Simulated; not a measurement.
# Bands by layer and vacuum level of the (210) face of bcc Ba (12-atom slab), part 4 of 4

How far below the vacuum do the levels of the (210) face of bcc Ba (12-atom slab) lie, and where along the normal do they sit?

DFT, PBE, plane-wave PAW, default files, scalar-relativistic (the session's first sound run).

So far, work function, upper face (eV): step 3 (relaxation, PBE) 2.34; step 4 (layer-resolved bands, DOS and potential, PBE) 2.34; step 6 (with r²SCAN, r2SCAN) 2.31.

## Step 7: Spin texture

This step: DFT, PBE, plane-wave PAW, default files, with spin-orbit coupling.

Spinor states on a small grid round the zone centre. With an inversion centre and no moments every level is a pair of opposite spins, so no net spin is expected.

Contents of input.yaml:

```yaml
crystal:
  lattice:
    - [5.013, 0.0, 0.0]
    - [0.0, 11.2094087712, 0.0]
    - [0.0, 0.0, 28.3303496483]
  atoms:
    - { symbol: Ba, position: [1.0, 0.3425563856, 0.7157084599] }
    - { symbol: Ba, position: [0.5, 0.0261742364, 0.6780243569] }
    - { symbol: Ba, position: [1.0, 0.7078125022, 0.6387535275] }
    - { symbol: Ba, position: [0.5, 0.4100365292, 0.5948213492] }
    - { symbol: Ba, position: [1.0, 0.116666667, 0.559350179] }
    - { symbol: Ba, position: [0.5, 0.816666667, 0.519783393] }
    - { symbol: Ba, position: [1.0, 0.516666667, 0.480216607] }
    - { symbol: Ba, position: [0.5, 0.216666667, 0.440649821] }
    - { symbol: Ba, position: [1.0, 0.9232968048, 0.4051786508] }
    - { symbol: Ba, position: [0.5, 0.6255208318, 0.3612464725] }
    - { symbol: Ba, position: [1.0, 0.3071590976, 0.3219756431] }
    - { symbol: Ba, position: [0.5, -0.0092230516, 0.2842915401] }
kpoints:
  mp_grid: { grid: [8, 4, 1] }
  band_path:
    path:
      - [-0.1196766, -0.2676049, 0.0]
      - [-0.0897574, -0.2676049, 0.0]
      - [-0.0598383, -0.2676049, 0.0]
      - [-0.0299191, -0.2676049, 0.0]
      - [0.0, -0.2676049, 0.0]
      - [0.0299191, -0.2676049, 0.0]
      # [... 73 more points ...]
      - [0.0897574, 0.2676049, 0.0]
      - [0.1196766, 0.2676049, 0.0]
    npoints: 1
scf:
  occupations: { method: fermi_dirac, width: 0.05 }
  n_extra_bands: 88
hamiltonian:
  xc: pbe
  pseudopotentials: { kind: paw_fr }
output:
  forces: true
  write_potential: true
  volumetric_format: []
  fatbands: true
magnetization:
  noncollinear: true
  spin_orbit: true
```

The run is started by

```
dft run input.yaml --threads 4 --pin off --max-ram 14336MiB --backend cpu --events-out ev --progress --plain --runs-dir out
```

Numbers of over 12 decimals in the logs are rounded to 6 here.

Output:

```text
scf.n_extra_bands = 88 over 120 filled bands (N_el = 120.0): the run solves 208 bands
Engine: dft, aarch64-unknown-linux-gnu
Pseudopotentials: kind: paw_fr
Pseudopotential: Ba, paw_fr, valence charge 10, recommended cutoff 420 eV (normal), Ba.paw#standard-fr
Functional definition: PBE
  parameter kappa = 0.804
  parameter beta = 0.066725
  exchange = pbe_x(kappa = kappa, mu = beta*pi^2/3)
  correlation = pbe_c(beta = beta)
non-collinear run that drives no moment, with spin-orbit: no starting moment large enough to seed its density (crystal.atoms[].spin), no starting occupations that ask for one, no magnetisation constraint and no magnetic field, so the semilocal B_xc is pinned to zero
Crystal: 12 atoms, lattice volume = 1591.961 Å³
Basis set: ecut = 420 eV, 31167 PW (Γ), exchange–correlation on 72×150×384 points (8 copies of the dense FFT grid, shifted against one another)
Bands: 208, of which v1, the nominal top of the filled ones, is band 120 counted from 1 (119 counted from 0)
Symmetry: 4 space group operations + 4 with time reversal
Magnetic group: BNS 11.51 (UNI 58), of the structure as read, at distance tolerance 1.2e-4 Å
k-points: 15 of 32
Projection manifold: j_resolved (fully-relativistic pseudo-atomic orbitals)
Non-local potential: Ba, projectors of the file, l = 0: 3, l = 1: 4, l = 2: 4, l = 3: 4
PAW form: soft (Blöchl's): semilocal exchange-correlation on the pseudo side does not see the compensation charge
PAW one-centre angular grid: Ba, 194 points (default); XC on 64 Gauss nodes
Initial density: superposition of atomic densities (neutral atoms: chi_scale 0, normalization atom)
Initial wavefunctions: pseudopotential atomic-orbital guess
Functional: x = pbe(κ = 0.804, μ = 0.219515), c = pbe(β = 0.066725)
SCF iter   1: F=—  HF=-71452.436908 eV  |F-HF|=—  |Δ(HF+E_count)|=         —  Δρ=7.73e-3  dr2=3.99e1  dr2_m=0.00e0 (ungated)  ethr=3.10e-3  |M|=0.00e0 ∫|m|=0.00e0 μB  |m|>n=0.0e0 m-floor=0.0e0 τ_xc=0.0e0  β_m=1.00  ⟨swp⟩=11.5  Hψ=11203  notcnv=0  defer=508
preconditioner: auto → LDOS  [metal: Δε(μ)=0.025 eV  Ē_g=2.524 eV  σ=0.050 eV  W_gap=0.13  n_scr=166 (ndim 8)  ℏωp=4.6 eV  f_vac=0.423  D(μ)=16.14/eV (n_scr^D=58)  β→1.0]
spin=Noncollinear: LDOS preconditioning applied to the charge; magnetization (m_x, m_y, m_z) channels mix plain (no charge-response kernel on spin).
SCF iter   2: F=—  HF=-71450.505110 eV  |F-HF|=—  |Δ(HF+E_count)|=    1.93e0  Δρ=7.03e-3  dr2=3.33e1  dr2_m=0.00e0 (ungated)  ethr=3.10e-3  |M|=0.00e0 ∫|m|=0.00e0 μB  |m|>n=0.0e0 m-floor=0.0e0 τ_xc=0.0e0  β_m=0.76  ⟨swp⟩=6.6  Hψ=3934  notcnv=0  defer=580
SCF iter   3: F=—  HF=-71449.447464 eV  |F-HF|=—  |Δ(HF+E_count)|=    1.06e0  Δρ=2.08e-3  dr2=2.54e0  dr2_m=0.00e0 (ungated)  ethr=3.10e-3  |M|=0.00e0 ∫|m|=0.00e0 μB  |m|>n=0.0e0 m-floor=0.0e0 τ_xc=0.0e0  β_m=0.80  ⟨swp⟩=4.7  Hψ=3833  notcnv=0  defer=442
SCF iter   4: F=—  HF=-71449.260092 eV  |F-HF|=—  |Δ(HF+E_count)|=   1.87e-1  Δρ=4.90e-4  dr2=2.33e-2  dr2_m=0.00e0 (ungated)  ethr=2.12e-3  |M|=0.00e0 ∫|m|=0.00e0 μB  |m|>n=0.0e0 m-floor=0.0e0 τ_xc=0.0e0  β_m=0.81  ⟨swp⟩=3.8  Hψ=1813  notcnv=0  defer=442
SCF iter   5: F=—  HF=-71449.263838 eV  |F-HF|=—  |Δ(HF+E_count)|=   3.75e-3  Δρ=2.33e-4  dr2=1.99e-2  dr2_m=0.00e0 (ungated)  ethr=1.94e-5  |M|=0.00e0 ∫|m|=0.00e0 μB  |m|>n=0.0e0 m-floor=0.0e0 τ_xc=0.0e0  β_m=0.88  ⟨swp⟩=2.9  Hψ=2543  notcnv=0  defer=480
SCF iter   6: F=—  HF=-71449.263092 eV  |F-HF|=—  |Δ(HF+E_count)|=   7.46e-4  Δρ=1.24e-4  dr2=1.99e-3  dr2_m=0.00e0 (ungated)  ethr=1.66e-5  |M|=0.00e0 ∫|m|=0.00e0 μB  |m|>n=0.0e0 m-floor=0.0e0 τ_xc=0.0e0  β_m=0.84  ⟨swp⟩=1.1  Hψ=1354  notcnv=0  defer=480
SCF iter   7: F=—  HF=-71449.263024 eV  |F-HF|=—  |Δ(HF+E_count)|=   6.74e-5  Δρ=3.06e-5  dr2=6.21e-5  dr2_m=0.00e0 (ungated)  ethr=1.66e-6  |M|=0.00e0 ∫|m|=0.00e0 μB  |m|>n=0.0e0 m-floor=0.0e0 τ_xc=0.0e0  β_m=0.87  ⟨swp⟩=2.0  Hψ=1593  notcnv=0  defer=480
SCF iter   8: F=—  HF=-71449.263050 eV  |F-HF|=—  |Δ(HF+E_count)|=   2.59e-5  Δρ=9.59e-6  dr2=4.95e-6  dr2_m=0.00e0 (ungated)  ethr=5.17e-8  |M|=0.00e0 ∫|m|=0.00e0 μB  |m|>n=0.0e0 m-floor=0.0e0 τ_xc=0.0e0  β_m=0.94  ⟨swp⟩=2.1  Hψ=1896  notcnv=0  defer=480
SCF iter   9: F=—  HF=-71449.263051 eV  |F-HF|=—  |Δ(HF+E_count)|=   7.46e-7  Δρ=3.08e-6  dr2=4.97e-7  dr2_m=0.00e0 (ungated)  ethr=4.12e-9  |M|=0.00e0 ∫|m|=0.00e0 μB  |m|>n=0.0e0 m-floor=0.0e0 τ_xc=0.0e0  β_m=0.92  ⟨swp⟩=2.1  Hψ=2116  notcnv=0  defer=480
SCF iter  10: F=—  HF=-71449.263051 eV  |F-HF|=—  |Δ(HF+E_count)|=   1.47e-8  Δρ=1.38e-6  dr2=3.56e-7  dr2_m=0.00e0 (ungated)  ethr=8.33e-11  |M|=0.00e0 ∫|m|=0.00e0 μB  |m|>n=0.0e0 m-floor=0.0e0 τ_xc=0.0e0  β_m=0.83  ⟨swp⟩=31.7  Hψ=16080  notcnv=0
SCF iter  11: F=-71449.263051 eV  HF=-71449.263051 eV  |F-HF|=4.97e-8  |Δ(HF+E_count)|=   2.27e-8  Δρ=5.01e-7  dr2=5.84e-8  dr2_m=0.00e0 (ungated)  ethr=8.33e-11  |M|=0.00e0 ∫|m|=0.00e0 μB  |m|>n=0.0e0 m-floor=0.0e0 τ_xc=0.0e0  ⟨swp⟩=8.5  Hψ=8395  notcnv=0
SCF 1 converged in 11 iterations: F = -71449.263051 eV  dr2 = 5.84e-8
[...]
NSCF: frozen V_eff on 81 k-points
```

The job ended after 44 min (4 threads of Arm Neoverse V1, shared host; peak memory 12 GiB).

The run was cut off at the time limit after its SCF cycle had converged; no result of it is taken.

## Step 8: Summary of results

```json
{
 "work function": "2.34 eV"
}
```

The Fermi level of the (210) face of bcc Ba (12-atom slab) lies 2.34 eV below the vacuum. Only the strongest levels a point were stored, too few to count surface states. At 21.2 eV the valence spectrum has its highest listed peak within 10.8 eV at 0.2 eV (Ba 5d*). At 1486.7 eV the valence spectrum has its highest listed peak within 13 eV at 0.2 eV (Ba 5d*), and the deeper Ba 5p line at 14.2 eV is higher still (without the spin–orbit splitting that a measurement shows). The shell named is the one with most of the intensity, cross sections included, not always the one with most states there. With r²SCAN, the work function moves from 2.34 to 2.31 eV. Spin–orbit coupling is left out, which matters for the heavy atoms here. The slab's own atoms span 12.2 Å, so bulk bands appear as a few quantum-well levels, and states of the two faces can mix.

[Logs are printed without paths, hosts, clocks, repeated set-up lines and the standing remarks that a program may print on its own settings, such as how far it seeks lower states.]

[Hosts, paths, dates, database ids (printed as entryN), source tags and the programs' standing remarks are cut or masked in the printed files.]

[Maps of the electrostatic potential energy from the program leave out the sawtooth potential of an applied field or a dipole correction, so their vacuum need not be flat; work functions include it.]
